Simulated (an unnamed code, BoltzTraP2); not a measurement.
# Band extrema and thermoelectric coefficients of CuI (Marshite), part 2 of 4

Wanted: the gap, valleys, effective masses and constant-relaxation-time transport of CuI (Marshite).

unnamed code; DFT LDA, scalar-relativistic, plane waves, PAW.

So far, gap on the ground-state mesh (eV): step 2 (a first look on a coarse mesh) 0.937; step 3 (relaxing the structure) 1.22. The relaxed cell has a = 5.862 Å (conventional setting).

The database entry behind the starting cell differs from later determinations by our own check (about 0.15 % long (mineral sample)), so it need not match the best structure at ambient conditions.

## (6) Bands over the whole zone

A mesh of 20×20×20 points at fixed density shows where the extrema lie and feeds the interpolation.

input.yaml reads:

```yaml
crystal:
  lattice:
    - [0.0, 2.9310411512, 2.9310411512]
    - [2.9310411512, 0.0, 2.9310411512]
    - [2.9310411512, 2.9310411512, 0.0]
  atoms:
    - { symbol: Cu, position: [0.75, 0.75, 0.75] }
    - { symbol: I, position: [0.0, 0.0, 0.0] }
kpoints:
  mp_grid: { grid: [8, 8, 8] }
  band_path:
    path:
      - [[0.0, 0.0, 0.0], [-0.5, -0.5, 0.0], [-0.375, -0.375, 0.25]]
      - [[-0.375, 0.0, 0.375], [0.0, 0.0, 0.0], [0.0, 0.0, 0.5], [-0.5, -0.25, 0.25], [-0.5, -0.5, 0.0]]
    npoints: 8
hamiltonian:
  xc: lda
scf:
  occupations: { method: gaussian, width: 0.01 }
  n_extra_bands: 8
output:
  eigenvalues: true
  boltztrap: { nscf_kmesh: [20, 20, 20] }
checkpoint:
  read: start.run
  write: ck
  compress: false
  write_wavefunctions: false
  write_every: 100000
```

Command:

```sh
$ dft run input.yaml --threads 2 --pin off --max-ram 5120MiB --backend cpu --events-out ev --progress --plain --runs-dir out
```

Numbers of over 12 decimals in the logs are rounded to 6 here.

Log:

```text
[...]
Crystal: 2 atoms, lattice volume = 50.361 Å³
Basis set: ecut = 420 eV, 941 PW (Γ)
Bands: 26, of which v1, the nominal top of the filled ones, is band 18 counted from 1 (17 counted from 0)
Symmetry: 24 space group operations
[...]
k-points: 29 of 512 (time reversal used)
[...]
Stability of the state it starts from, as read at its close in the unpolarized treatment: not read negative (Ritz values of 1 − χ₀K, real part plus size of imaginary part, from 0.93 to 4.2, by its mixing steps under the symmetry group of the SCF that read it)
[...]
SCF iter   3: F=-13911.799337 eV  HF=-13911.799337 eV  |F-HF|=2.87e-10  |Δ(HF+E_count)|=   1.27e-9  Δρ=1.03e-6  dr2=2.31e-10  ethr=2.61e-12  ⟨swp⟩=1.0  Hψ=2145  notcnv=0
SCF 1 converged in 3 iterations: F = -13911.799337 eV  dr2 = 2.31e-10
[...]
NSCF: frozen V_eff on 50 k-points
[...]
SCF converged after 3 iterations
Free energy (F): -13911.799337 eV
[...]
Internal energy: -13911.799337 eV  (E = F + TS)
E sigma→0 (E₀):  -13911.799337 eV
Fermi energy:    9.938853 eV
[...]
--- Band table (eV; the first three rows and the last of 29) ---
  k-point 0: bands = [... 14 lower, 6.9615, 9.3286, 9.3286, 9.3286, 10.5490, 14.0876, 14.0876, 14.0876, ... 4 higher]
  k-point 1: bands = [... 14 lower, 6.9535, 8.5417, 9.1782, 9.1782, 11.2981, 14.0362, 14.3396, 14.3396, ... 4 higher]
  k-point 2: bands = [... 14 lower, 6.9488, 7.6946, 8.8538, 8.8538, 11.6368, 14.7132, 14.7132, 14.9418, ... 4 higher]
  k-point 28: bands = [... 14 lower, 6.8900, 7.0596, 7.2725, 7.6837, 13.9092, 14.1591, 15.3792, 15.5848, ... 4 higher]
```

Run time: 3.8 s. Hardware: 2 threads of AMD EPYC 9R45, shared host; peak memory 0.48 GiB.

Electronic bands along the path, in eV, zero at the Fermi level of the run; v1 is the highest filled band, c1 the lowest empty one:

```
    point     v4     v3     v2     v1    c1    c2    c3    c4
        Γ  -2.98  -0.61  -0.61  -0.61  0.61  4.15  4.15  4.15
  halfway  -2.93  -2.00  -1.74  -1.74  2.44  2.83  6.33  6.33
        X  -2.90  -2.88  -2.53  -2.53  1.79  2.15  9.12  9.61
  halfway  -2.92  -2.90  -2.53  -2.44  2.01  2.68  8.21  8.73
        U  -2.95  -2.81  -2.56  -2.21  2.29  4.12  7.13  7.47
jump to K  -2.95  -2.81  -2.56  -2.21  2.29  4.12  7.13  7.47
  halfway  -2.95  -2.31  -2.01  -1.10  2.69  4.36  4.90  5.00
        Γ  -2.98  -0.61  -0.61  -0.61  0.61  4.15  4.15  4.15
  halfway  -2.99  -2.24  -1.08  -1.08  1.70  4.77  4.77  5.00
        L  -2.95  -2.89  -1.51  -1.51  1.50  4.73  4.73  6.73
  halfway  -2.97  -2.83  -2.29  -1.90  3.02  3.88  5.75  7.00
        W  -3.05  -2.88  -2.67  -2.25  3.97  4.22  5.44  5.65
  halfway  -3.00  -2.88  -2.61  -2.35  2.56  2.89  7.46  7.54
        X  -2.90  -2.88  -2.53  -2.53  1.79  2.15  9.12  9.61
```

On this path the gap is direct, 1.22 eV, with the valence top at Γ and the conduction bottom at Γ.

## (7) Effective masses

The curvature is taken from levels at small steps around each extremum, in 13 directions and at two step lengths.

input.yaml, the sections that differ from step 6:

```yaml
kpoints:
  mp_grid: { grid: [8, 8, 8] }
output:
  eigenvalues: true
  eigenstates:
    kpoints:
      - [0.0, 0.0, 0.0]
      - [0.0, 0.003731918, 0.003731918]
      - [0.003731918, 0.0, 0.003731918]
      - [0.003731918, 0.003731918, 0.0]
      - [0.002638864, 0.002638864, 0.005277728]
      - [-0.002638864, 0.002638864, 0.0]
      - [0.002638864, 0.005277728, 0.002638864]
      - [-0.002638864, 0.0, 0.002638864]
      [... 151 more points cut here ...]
# crystal, hamiltonian, scf, checkpoint: as in step 6
```

Log:

```text
[...]
Crystal: 2 atoms, lattice volume = 50.361 Å³
Basis set: ecut = 420 eV, 941 PW (Γ)
Bands: 26, of which v1, the nominal top of the filled ones, is band 18 counted from 1 (17 counted from 0)
Symmetry: 24 space group operations
[...]
k-points: 29 of 512 (time reversal used)
[...]
SCF iter   3: F=-13911.799337 eV  HF=-13911.799337 eV  |F-HF|=2.87e-10  |Δ(HF+E_count)|=   1.27e-9  Δρ=1.03e-6  dr2=2.31e-10  ethr=2.61e-12  ⟨swp⟩=1.0  Hψ=2145  notcnv=0
SCF 1 converged in 3 iterations: F = -13911.799337 eV  dr2 = 2.31e-10
[...]
SCF converged after 3 iterations
Free energy (F): -13911.799337 eV
[...]
Internal energy: -13911.799337 eV  (E = F + TS)
E sigma→0 (E₀):  -13911.799337 eV
Fermi energy:    9.938853 eV
[...]
--- Band table (eV; the first three rows and the last of 29) ---
  k-point 0: bands = [... 14 lower, 6.9615, 9.3286, 9.3286, 9.3286, 10.5490, 14.0876, 14.0876, 14.0876, ... 4 higher]
  k-point 1: bands = [... 14 lower, 6.9535, 8.5417, 9.1782, 9.1782, 11.2981, 14.0362, 14.3396, 14.3396, ... 4 higher]
  k-point 2: bands = [... 14 lower, 6.9488, 7.6946, 8.8538, 8.8538, 11.6368, 14.7132, 14.7132, 14.9418, ... 4 higher]
  k-point 28: bands = [... 14 lower, 6.8900, 7.0596, 7.2725, 7.6837, 13.9092, 14.1591, 15.3792, 15.5848, ... 4 higher]
```

It took 2.4 s on 2 threads; peak memory 0.43 GiB; 4.6 s of CPU time.

This step gave:

| Property | Result |
| --- | --- |
| gap | 1.220 eV |
| least direct gap at the extrema | 1.220 eV |

Principal masses from central differences at 0.008 and 0.03 1/Å; none where several bands meet, where no mass tensor could be fitted or where the gap at the point is too small for a parabola. Band extrema:

```csv
band,point,k1,k2,k3,valleys in the zone,degeneracy,E - E_VBM (eV),direct gap there (eV),m1 (m_e),m2 (m_e),m3 (m_e),DOS mass of one valley (m_e),conductivity mass (m_e),non-parabolicity (1/eV)
conduction,Γ,0,0,0,1,1,1.22,1.22,0.137,0.137,0.137,0.137,0.137,-
conduction,L,0,0,-0.5,4,1,2.115,3.01,0.204,0.204,2.75,0.485,0.294,-
valence,Γ,0,0,0,1,3,0,1.22,-,-,-,-,-,-
```

Cartesian directions of the cell. Directional masses, by row:

| band | point | branch from the edge | offset from the edge (eV) | m along 100 (m_e) | m along 010 (m_e) | m along 001 (m_e) | m along 110 (m_e) | m along 101 (m_e) | m along 011 (m_e) | m along 111 (m_e) |
| --- | --- | --- | --- | --- | --- | --- | --- | --- | --- | --- |
| conduction | Γ | 1 | 0 | 0.137 | 0.137 | 0.137 | 0.137 | 0.137 | 0.137 | 0.137 |
| conduction | L | 1 | 0 | 0.294 | 0.294 | 0.294 | 0.532 | 0.204 | 0.204 | 0.227 |
| valence | Γ | 1 | 0 | 0.568 | 0.568 | 0.568 | 2.79 | 2.79 | 2.79 | 1.24 |
| valence | Γ | 2 | 0 | 0.568 | 0.568 | 0.568 | 0.576 | 0.576 | 0.576 | 1.24 |
| valence | Γ | 3 | 0 | 0.184 | 0.184 | 0.184 | 0.147 | 0.147 | 0.147 | 0.138 |

Band alignment, in eV, zero at the valence-band maximum:

```
              energy (eV)
conduction Γ         1.22
conduction L         2.12
   valence Γ         0.00
   valence Γ         0.00
   valence Γ         0.00
```

The refined gap is 1.220 eV, within a few meV of the value on the ground-state mesh. The valence top is threefold here, which spin–orbit coupling would split.

(Continued in part 3 of 4.)

[Launcher and loader lines and one remark on files are left out of these logs.]

[Logs are printed without paths, hosts, clocks, repeated set-up lines and the standing remarks that a program may print on its own settings, such as how far it seeks lower states.]

[Hosts, paths, dates, database ids (printed as entryN), source tags and the programs' standing remarks are cut or masked in the printed files.]
